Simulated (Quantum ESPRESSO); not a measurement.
The system is MgO, space group P-6m2.

```xyz
2
Lattice="2.9094 0.0000 0.0000 -1.4547 2.5196 0.0000 0.0000 0.0000 2.6575" Properties=species:S:1:pos:R:3 pbc="T T T"
Mg    0.0000    0.0000    0.0000
O     0.0000    1.6797    1.3287
```

Level of theory: DFT PBEsol, scalar-relativistic, plane waves, PseudoDojo stringent norm-conserving pseudopotentials, in Quantum ESPRESSO 7.5. Settings: cutoff 92 Ry, 9×9×8 k-mesh, fixed occupations, response threshold 1.00e-16, field response on, q point (0, 0, 0). Semilocal functionals usually give gaps that are too small, and light masses that are too light along with them.

Question: What does the calculation give for the Born charge (rows field, columns displacement), before the sum rule?

Neutrality makes the Born charges add up to zero. The most electronegative element, O, alone carries negative charge. Mean Born charge (rows field, columns displacement), before the sum rule: Mg1 2.03, O2 -2.03 e.

Born charge (rows field, columns displacement), before the sum rule (e), principal values of the symmetric part by kind of site:

```tsv
atom	atoms with these values	low	middle	high	mean
Mg1	1	1.99	1.99	2.11	2.03
O2	1	-2.11	-1.99	-1.99	-2.03
```

In full for Mg1:

```
1.99 0.00 0.00
0.00 1.99 0.00
0.00 0.00 2.11
```

Measured cost of this study's runs, whether or not they are used above (PBEsol, MgO, 2 atoms, cutoff 92 Ry), on shared hosts:

| program | run | k-mesh | dense mesh | hardware | runs | wall time |
| --- | --- | --- | --- | --- | --- | --- |
| Quantum ESPRESSO's pw.x | SCF | 9×9×6 | – | 4 MPI ranks of Arm Neoverse V1 | 1 | 4.1 s |
| Quantum ESPRESSO's pw.x | cell relaxation | 9×9×8 | – | 4 MPI ranks of Arm Neoverse V1 | 1 | 23 s |
| Quantum ESPRESSO's pw.x | SCF | 9×9×8 | – | 4 MPI ranks of Arm Neoverse V1 | 1 | 5.7 s |
| Quantum ESPRESSO's pw.x | states at fixed density | 18×18×16 | 18×18×16 | 4 MPI ranks of Arm Neoverse V1 | 1 | 18 s |
| Quantum ESPRESSO's pw.x | bands at fixed density | – | – | 4 MPI ranks of Arm Neoverse V1 | 8 | 0.98 to 8.4 s each |
| Quantum ESPRESSO's pw.x | SCF | 6×6×6 | – | 4 MPI ranks of Arm Neoverse V1 | 4 | 2.8 to 3.1 s each |
| Quantum ESPRESSO's pw.x | relaxation of atoms | 6×6×6 | – | 4 MPI ranks of Arm Neoverse V1 | 2 | 4.4 to 8.9 s each |
| Quantum ESPRESSO's ph.x | phonons by linear response | 9×9×8 | – | 4 MPI ranks of Arm Neoverse V1 | 1 | 83 s |
| Quantum ESPRESSO's dynmat.x | zone-centre modes, IR and Raman | 9×9×8 | – | 1 thread of Arm Neoverse V1 | 3 | 0.45 to 0.46 s each |

Each time is that of one step. Some steps read the files of earlier runs, which need not all be listed here.

[Launcher and loader lines and one remark on files are left out of these logs.]

[Logs are printed without paths, hosts, clocks, repeated set-up lines and the standing remarks that a program may print on its own settings, such as how far it seeks lower states.]

[Hosts, paths, dates, database ids (printed as entryN), source tags and the programs' standing remarks are cut or masked in the printed files.]
